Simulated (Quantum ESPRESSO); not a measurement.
# Angle-resolved view of monolayer ZrBrN, part 2 of 7

Wanted: the bands by layer, the work function or ionisation potential, and valence spectra of monolayer ZrBrN.

Quantum ESPRESSO 7.5; DFT, PBEsol, plane waves, ultrasoft GBRV pseudopotentials, scalar-relativistic.

So far, gap on the k-mesh (eV): step 2 (the crystal that the slab is cut from) 1.60.

## (3) Relaxing the atoms

System of this step: ZrBrN. The cell holds 6 atoms: 2 Br, 2 Zr and 2 N. Its edges and angles: a = 3.654 Å, b = 3.654 Å, c = 21.555 Å, α = 90.0°, β = 90.0°, γ = 120.0°. It derives from ZrBrN. How the cell was made: sheets cut from a layered crystal; 1 sheet. Regions: L1, 1 atom (1 Br); L2, 2 atoms (1 N and 1 Zr); L3, 2 atoms (1 Zr and 1 N); rest, 1 atom (1 Br). Vacuum lies along c.

Levels and vacuum steps follow bond lengths, so the atoms are relaxed first. A dispersion term is on.

relax.in

```
&control
  calculation = 'vc-relax'
  prefix = 'pes'
  outdir = './tmp'
  pseudo_dir = './pp'
  tprnfor = .true.
  nstep = 45
  forc_conv_thr = 0.00117
/
&system
  ibrav = 0
  nat = 6
  ntyp = 3
  ecutwfc = 40.0
  ecutrho = 200.0
  occupations = 'smearing'
  nbnd = 32
  smearing = 'fd'
  degauss = 0.00147
  vdw_corr = 'dft-d3'
  dftd3_version = 4
/
&electrons
  conv_thr = 3.6e-08
  mixing_beta = 0.3
  electron_maxstep = 120
  mixing_mode = 'local-TF'
/
&ions
/
&cell
  cell_dofree = '2Dxy'
/
ATOMIC_SPECIES
Br 79.9040 br_pbesol_v1.4.uspp.F.UPF
Zr 91.2240 zr_pbesol_v1.uspp.F.UPF
N 14.0070 n_pbesol_v1.2.uspp.F.UPF
CELL_PARAMETERS angstrom
 3.654122004 0.000000000 0.000000000
 -1.827061002 3.164562484 0.000000000
 0.000000000 0.000000000 21.555178572
ATOMIC_POSITIONS crystal
Br 0.000000000 0.000000000 0.652055770
Zr 0.333333333 0.666666667 0.560236424
N 0.666666667 0.333333333 0.540104014
N 0.333333333 0.666666667 0.459895986
Zr 0.666666667 0.333333333 0.439763576
Br 0.000000000 0.000000000 0.347944230
K_POINTS automatic
6 6 1 0 0 0
```

The run is started by

```bash
$ OMP_NUM_THREADS=1 mpirun -n 4 pw.x -nk 4 -in relax.in > relax.out
```

What it wrote:

```text
[banner, memory and clock lines left out]
Program PWSCF v.7.5 starts

          URL

     Message from routine setup:
     using ibrav=0 with symmetry is DISCOURAGED, use correct ibrav instead

     G-vector sticks info

     bravais-lattice index     =            0
     lattice parameter (alat)  =       6.9053  a.u.
     unit-cell volume          =    1682.0734 (a.u.)^3
     number of atoms/cell      =            6
     number of atomic types    =            3
     number of electrons       =        48.00
     number of Kohn-Sham states=           32
     kinetic-energy cutoff     =      40.0000  Ry
     charge density cutoff     =     200.0000  Ry
     scf convergence threshold =      3.6E-08
     mixing beta               =       0.3000
     number of iterations used =            8  local-TF  mixing
     energy convergence thresh.=      1.0E-04
     force convergence thresh. =      1.2E-03
     press convergence thresh. =      5.0E-01
     Exchange-correlation= SLA  PW   PSX  PSC
                           (   1   4  10   8   0   0   0)
     nstep                     =           45

     celldm(1)=   6.905290  celldm(2)=   0.000000  celldm(3)=   0.000000
     celldm(4)=   0.000000  celldm(5)=   0.000000  celldm(6)=   0.000000

     crystal axes: (cart. coord. in units of alat)
               a(1) = (   1.000000   0.000000   0.000000 )
               a(2) = (  -0.500000   0.866025   0.000000 )
               a(3) = (   0.000000   0.000000   5.898867 )

     reciprocal axes: (cart. coord. in units 2 pi/alat)
               b(1) = (  1.000000  0.577350 -0.000000 )
               b(2) = (  0.000000  1.154701  0.000000 )
               b(3) = (  0.000000 -0.000000  0.169524 )

     PseudoPot. # 1 for Br read from file:
     ./pp/br_pbesol_v1.4.uspp.F.UPF
     Pseudo is Ultrasoft + core correction, Zval =  7.0
     Generated by new atomic code, or converted to UPF format
     Using radial grid of  879 points,  6 beta functions with:
                l(1) =   0
                l(2) =   0
                l(3) =   1
                l(4) =   1
                l(5) =   2
                l(6) =   2
     Q(r) pseudized with  8 coefficients,  rinner =    1.200   1.200   1.200
                                                       1.200   1.200

     PseudoPot. # 2 for Zr read from file:
     ./pp/zr_pbesol_v1.uspp.F.UPF
     Pseudo is Ultrasoft + core correction, Zval = 12.0
     Generated by new atomic code, or converted to UPF format
     Using radial grid of  887 points,  6 beta functions with:
                l(1) =   0
                l(2) =   0
                l(3) =   1
                l(4) =   1
                l(5) =   2
                l(6) =   2
     Q(r) pseudized with  6 coefficients,  rinner =    1.200   1.200   1.200
                                                       1.200   1.200

     PseudoPot. # 3 for N  read from file:
     ./pp/n_pbesol_v1.2.uspp.F.UPF
     Pseudo is Ultrasoft + core correction, Zval =  5.0
     Generated by new atomic code, or converted to UPF format
     Using radial grid of  729 points,  4 beta functions with:
                l(1) =   0
                l(2) =   0
                l(3) =   1
                l(4) =   1
     Q(r) pseudized with  8 coefficients,  rinner =    0.900   0.900   0.900

     atomic species   valence    mass     pseudopotential
     Br                7.00    79.90400     Br( 1.00)
     Zr               12.00    91.22400     Zr( 1.00)
     N                 5.00    14.00700     N ( 1.00)

     12 Sym. Ops., with inversion, found

   Cartesian axes

     site n.     atom                  positions (alat units)
         1        Br     tau(   1) = (   0.0000000   0.0000000   3.8463901  )
         2        Zr     tau(   2) = (  -0.0000000   0.5773503   3.3047600  )
         3        N      tau(   3) = (   0.5000000   0.2886751   3.1860016  )
         4        N      tau(   4) = (  -0.0000000   0.5773503   2.7128651  )
         5        Zr     tau(   5) = (   0.5000000   0.2886751   2.5941067  )
         6        Br     tau(   6) = (   0.0000000   0.0000000   2.0524766  )

     DFT-D3 Dispersion Correction (3-body terms):
       Reference C6 values for interpolation:

         atom   Coordination number   C6
         N          0.000            50.54
         N          0.994            44.25
         N          2.014            39.35
         N          2.990            31.16
         Br         0.000           334.26
         Br         0.997           338.48
         Zr         0.000          3645.44
         Zr         1.935          1137.36
         Zr         3.911           917.38

       Values used:

         atom   Coordination number  R0_AB[au]  C6      C8
         Br         3.329            3.181    338.47  21401.43
         Zr        12.842            3.836    917.38 152111.45
         N          4.112            2.478     31.16    687.49
         N          4.112            2.478     31.16    687.49
         Zr        12.842            3.836    917.38 152111.45
         Br         3.329            3.181    338.47  21401.43

         Molecular C6 ( Ry / a.u.^6 ) =     11634.30

     number of k points=     7  Fermi-Dirac smearing, width (Ry)=  0.0015
                       cart. coord. in units 2pi/alat
        k(    1) = (   0.0000000   0.0000000   0.0000000), wk =   0.0555556
        k(    2) = (   0.0000000   0.1924501   0.0000000), wk =   0.3333333
        k(    3) = (   0.0000000   0.3849002   0.0000000), wk =   0.3333333
        k(    4) = (   0.0000000  -0.5773503   0.0000000), wk =   0.1666667
        k(    5) = (   0.1666667   0.2886751   0.0000000), wk =   0.3333333
        k(    6) = (   0.1666667   0.4811252   0.0000000), wk =   0.6666667
        k(    7) = (   0.3333333   0.5773503   0.0000000), wk =   0.1111111

     Dense  grid:    80367 G-vectors     FFT dimensions: (  32,  32, 192)

     Smooth grid:    57381 G-vectors     FFT dimensions: (  27,  27, 180)

     Initial potential from superposition of free atoms

     starting charge      47.9960, renormalised to      48.0000

     negative rho (up, down):  1.251E-01 0.000E+00
     Starting wfcs are   42 randomized atomic wfcs

     per-process dynamical memory:    82.6 Mb

     Self-consistent Calculation

     iteration #  1     ecut=    40.00 Ry     beta= 0.30
     Davidson diagonalization with overlap
     ethr =  1.00E-02,  avg # of iterations =  2.0

     negative rho (up, down):  1.245E-01 0.000E+00

     total energy              =    -320.42939252 Ry
     estimated scf accuracy    <       2.15386210 Ry

     iteration #  2     ecut=    40.00 Ry     beta= 0.30
[...]
DFT-D3 Dispersion Correction (3-body terms):
       Reference C6 values for interpolation:

         atom   Coordination number   C6
         N          0.000            50.54
         N          0.994            44.25
         N          2.014            39.35
         N          2.990            31.16
         Br         0.000           334.26
         Br         0.997           338.48
         Zr         0.000          3645.44
         Zr         1.935          1137.36
         Zr         3.911           917.38

       Values used:

         atom   Coordination number  R0_AB[au]  C6      C8
         Br         3.471            3.181    338.47  21401.43
         Zr        13.331            3.836    917.38 152111.45
         N          4.141            2.478     31.16    687.49
         N          4.141            2.478     31.16    687.49
         Zr        13.331            3.836    917.38 152111.45
         Br         3.471            3.181    338.47  21401.43

         Molecular C6 ( Ry / a.u.^6 ) =     11634.30

     number of k points=     7  Fermi-Dirac smearing, width (Ry)=  0.0015
                       cart. coord. in units 2pi/alat
        k(    1) = (   0.0000000   0.0000000   0.0000000), wk =   0.0555556
        k(    2) = (   0.0000000   0.1953878   0.0000000), wk =   0.3333333
        k(    3) = (   0.0000000   0.3907757   0.0000000), wk =   0.3333333
        k(    4) = (  -0.0000000  -0.5861635   0.0000000), wk =   0.1666667
        k(    5) = (   0.1692108   0.2930818   0.0000000), wk =   0.3333333
        k(    6) = (   0.1692108   0.4884696   0.0000000), wk =   0.6666667
        k(    7) = (   0.3384217   0.5861635   0.0000000), wk =   0.1111111

     Dense  grid:    78147 G-vectors     FFT dimensions: (  32,  32, 192)

     Smooth grid:    55887 G-vectors     FFT dimensions: (  27,  27, 180)

     Initial potential from superposition of free atoms

     starting charge      47.9960, renormalised to      48.0000

[...]
Starting wfcs are   42 randomized atomic wfcs

     per-process dynamical memory:    82.3 Mb

     Self-consistent Calculation

[...]
c_bands:  3 eigenvalues not converged
[...]
total energy              =    -320.34341671 Ry
[...]
iteration # 17     ecut=    40.00 Ry     beta= 0.30
     Davidson diagonalization with overlap
     ethr =  5.44E-09,  avg # of iterations =  5.0

[...]
total energy              =    -320.34342017 Ry
     estimated scf accuracy    <       0.00000053 Ry

     iteration # 18     ecut=    40.00 Ry     beta= 0.30
     Davidson diagonalization with overlap
     ethr =  1.10E-09,  avg # of iterations =  2.9

[...]
total energy              =    -320.34342033 Ry
     estimated scf accuracy    <       0.00000059 Ry

     iteration # 19     ecut=    40.00 Ry     beta= 0.30
     Davidson diagonalization with overlap
     ethr =  1.10E-09,  avg # of iterations =  1.7

     negative rho (up, down):  1.301E-01 0.000E+00

     total energy              =    -320.34342026 Ry
     estimated scf accuracy    <       0.00000015 Ry

     iteration # 20     ecut=    40.00 Ry     beta= 0.30
     Davidson diagonalization with overlap
     ethr =  3.18E-10,  avg # of iterations =  5.0

     negative rho (up, down):  1.301E-01 0.000E+00

     total energy              =    -320.34342030 Ry
     estimated scf accuracy    <       0.00000022 Ry

     iteration # 21     ecut=    40.00 Ry     beta= 0.30
     Davidson diagonalization with overlap
     ethr =  3.18E-10,  avg # of iterations =  2.3

     negative rho (up, down):  1.301E-01 0.000E+00

     total energy              =    -320.34342033 Ry
     estimated scf accuracy    <          2.1E-09 Ry

     iteration # 22     ecut=    40.00 Ry     beta= 0.30
     Davidson diagonalization with overlap
     ethr =  4.27E-12,  avg # of iterations =  7.0

     negative rho (up, down):  1.301E-01 0.000E+00

     total energy              =    -320.34342033 Ry
     estimated scf accuracy    <          2.6E-09 Ry

     iteration # 23     ecut=    40.00 Ry     beta= 0.30
     Davidson diagonalization with overlap
     ethr =  4.27E-12,  avg # of iterations =  2.0

     negative rho (up, down):  1.301E-01 0.000E+00

     total energy              =    -320.34342033 Ry
     estimated scf accuracy    <          4.7E-10 Ry

     iteration # 24     ecut=    40.00 Ry     beta= 0.30
     Davidson diagonalization with overlap
     ethr =  9.87E-13,  avg # of iterations =  5.9

     negative rho (up, down):  1.301E-01 0.000E+00

     End of self-consistent calculation

          k = 0.0000 0.0000 0.0000 (  6947 PWs)   bands (ev):

[...]
k = 0.0000 0.1954 0.0000 (  6928 PWs)   bands (ev):

[...]
k = 0.0000 0.3908 0.0000 (  6980 PWs)   bands (ev):

[...]
k =-0.0000-0.5862 0.0000 (  7002 PWs)   bands (ev):

[...]
k = 0.1692 0.2931 0.0000 (  6943 PWs)   bands (ev):

[...]
k = 0.1692 0.4885 0.0000 (  6972 PWs)   bands (ev):

   -47.5193 -47.4990 -26.0506 -26.0233 -25.7672 -25.6461 -25.6004 -25.5303
   -13.5392 -13.5271 -12.0033 -11.7916  -4.2713  -3.4393  -3.2543  -3.0040
    -2.7584  -2.6131  -1.8800  -1.6574  -1.3776  -0.9693  -0.6548  -0.1862
     2.8633   3.8438   4.6106   4.8730   5.2965   5.5268   6.0923   6.4990

          k = 0.3384 0.5862 0.0000 (  7017 PWs)   bands (ev):

   -47.5054 -47.5054 -26.0227 -26.0227 -25.8578 -25.6958 -25.5688 -25.5688
   -13.4526 -13.4492 -11.8067 -11.8067  -3.7870  -3.7870  -3.2524  -2.7936
    -2.7936  -2.3135  -2.2768  -1.8046  -1.8046  -1.0480  -1.0480   0.1163
     2.1334   3.2557   4.9908   4.9908   5.5457   5.6932   6.3910   6.3910

     the Fermi energy is     1.6769 ev

!    total energy              =    -320.34342033 Ry
     estimated scf accuracy    <          8.5E-11 Ry
     smearing contrib. (-TS)   =      -0.00000000 Ry
     internal energy E=F+TS    =    -320.34342033 Ry

     The total energy is F=E-TS. E is the sum of the following terms:
     one-electron contribution =   -2230.25668965 Ry
     hartree contribution      =    1121.92112138 Ry
     xc contribution           =     -85.65024800 Ry
     ewald contribution        =     873.74473975 Ry
     DFT-D3 Dispersion         =      -0.10234381 Ry

     convergence has been achieved in  24 iterations

     negative rho (up, down):  1.301E-01 0.000E+00

     Forces acting on atoms (cartesian axes, Ry/au):

     atom    1 type  1   force =     0.00000000   -0.00000000    0.00031362
     atom    2 type  2   force =     0.00000000   -0.00000000    0.00016126
     atom    3 type  3   force =    -0.00000000   -0.00000000   -0.00007482
     atom    4 type  3   force =    -0.00000000    0.00000000    0.00007482
     atom    5 type  2   force =     0.00000000    0.00000000   -0.00016126
     atom    6 type  1   force =     0.00000000    0.00000000   -0.00031362

     Total force =     0.000510     Total SCF correction =     0.000028

     Computing stress (Cartesian axis) and pressure

     negative rho (up, down):  1.301E-01 0.000E+00
          total   stress  (Ry/bohr**3)                   (kbar)     P=       -0.01
  -0.00000062   0.00000000   0.00000000           -0.09        0.00        0.00
   0.00000000  -0.00000062   0.00000000            0.00       -0.09        0.00
   0.00000000   0.00000000   0.00000105            0.00        0.00        0.15

     XML data file, charge density, pseudopotentials, collected wavefunctions

                                        0.00s GPU  (    1090 calls)

Note: The following floating-point exceptions are signalling: IEEE_UNDERFLOW_FLAG IEEE_DENORMAL
Note: The following floating-point exceptions are signalling: IEEE_UNDERFLOW_FLAG IEEE_DENORMAL
Note: The following floating-point exceptions are signalling: IEEE_UNDERFLOW_FLAG IEEE_DENORMAL
Note: The following floating-point exceptions are signalling: IEEE_UNDERFLOW_FLAG IEEE_DENORMAL
```

Elapsed: 75 s, on 4 MPI ranks of AMD EPYC 9R45, shared host; 5 min of CPU time.

The steps of the relaxation:

```csv
step,energy less that of the first step (eV),largest force (eV/Å),volume (Å³)
1,0.0000,0.2851,249.26
2,-0.0289,0.2455,247.33
3,-0.0503,0.1717,245.21
4,-0.0636,0.0895,242.05
5,-0.0639,0.0430,241.84
6,-0.0640,0.0079,241.82
7,-0.0634,0.0081,241.82
```

```
cell as run  before  after  change
      a (Å)   3.654  3.599  -1.5 %
      b (Å)   3.654  3.599  -1.5 %
```

The atoms that moved most (Å, along periodic axes as changes of fractional coordinates times the final cell, across vacuum about the mean position):

```csv
atom,dx,dy,dz,length
Br1,0.000,0.000,-0.027,0.027
Br6,0.000,0.000,0.027,0.027
Zr5,0.000,0.000,0.005,0.005
Zr2,0.000,0.000,-0.005,0.005
```

Final coordinates:

```xyz
6
Lattice="3.5992 0.0000 0.0000 -1.7996 3.1170 0.0000 0.0000 0.0000 21.5552" Properties=species:S:1:pos:R:3
Br    0.0000    0.0000   14.0283
Zr    0.0000    2.0780   12.0706
N     1.7996    1.0390   11.6383
N     0.0000    2.0780    9.9168
Zr    1.7996    1.0390    9.4845
Br    0.0000    0.0000    7.5269
```

A gap read on the k-mesh alone can miss the band edges.

This step gave:

| Item | Value |
| --- | --- |
| free energy | -4358.4943 eV |
| Fermi energy | 1.677 eV |
| pressure | -0.001 GPa |
| gap on the k-mesh | 1.678 eV |

The relaxation ends with a largest force of 0.0081 eV/Å.

(Part 2 of 7 ends here.)

[Logs are printed without paths, hosts, clocks, repeated set-up lines and the standing remarks that a program may print on its own settings, such as how far it seeks lower states.]

[Hosts, paths, dates, database ids (printed as entryN), source tags and the programs' standing remarks are cut or masked in the printed files.]

[Maps of the electrostatic potential energy from the unnamed code leave out the sawtooth potential of an applied field or a dipole correction, so their vacuum need not be flat; work functions include it.]
